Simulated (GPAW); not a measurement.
Computed results, one entry a study.

```
Optical response of BaF2 (Frankdicksonite)
1.0
     0.00000    3.10005    3.10005
     3.10005    0.00000    3.10005
     3.10005    3.10005    0.00000
Ba F
1 2
Direct
  0.00000 0.00000 0.00000
  0.75000 0.75000 0.75000
  0.25000 0.25000 0.25000
# method: DFT, PBE, plane-wave PAW (GPAW data sets), scalar-relativistic, RPA, optical limit
# program: GPAW 26.7.0
# settings: response mesh 8×8×8, line width 0.15 eV, local field cutoff 50 eV, cutoff 500 eV, RPA kernel
# cost: 1 run, 8.2 s in all on 1 thread of Intel Xeon Platinum 8488C (Sapphire Rapids), shared host (the runs of this entry)
# notes: In this version of GPAW the matrix elements of the optical limit are incomplete, which can lower ε − 1 by up to a tenth where first-row anions or d states rule, and shift it by more in d metals. Excitons and phonon-assisted transitions are missing; PBE gaps are as a rule too small, which pulls the onset down and ε∞ up. Distinct maxima of Im ε, read by a parabola through the highest points, lie at 9.80 eV (3.8) and 11.91 eV (2.4). Spin-orbit coupling is left out although heavy atoms are present.
# electronic dielectric constant ε∞, mean over x, y and z (by symmetry where fewer were run) (RPA): 2.24
# main peak of Im epsilon, first axis: 9.80 eV
```

[Machine, clock and banner lines and Python warnings are left out of the logs.]

[Logs are printed without paths, hosts, clocks, repeated set-up lines and the standing remarks that a program may print on its own settings, such as how far it seeks lower states.]

[Hosts, paths, dates, database ids (printed as entryN), source tags and the programs' standing remarks are cut or masked in the printed files.]
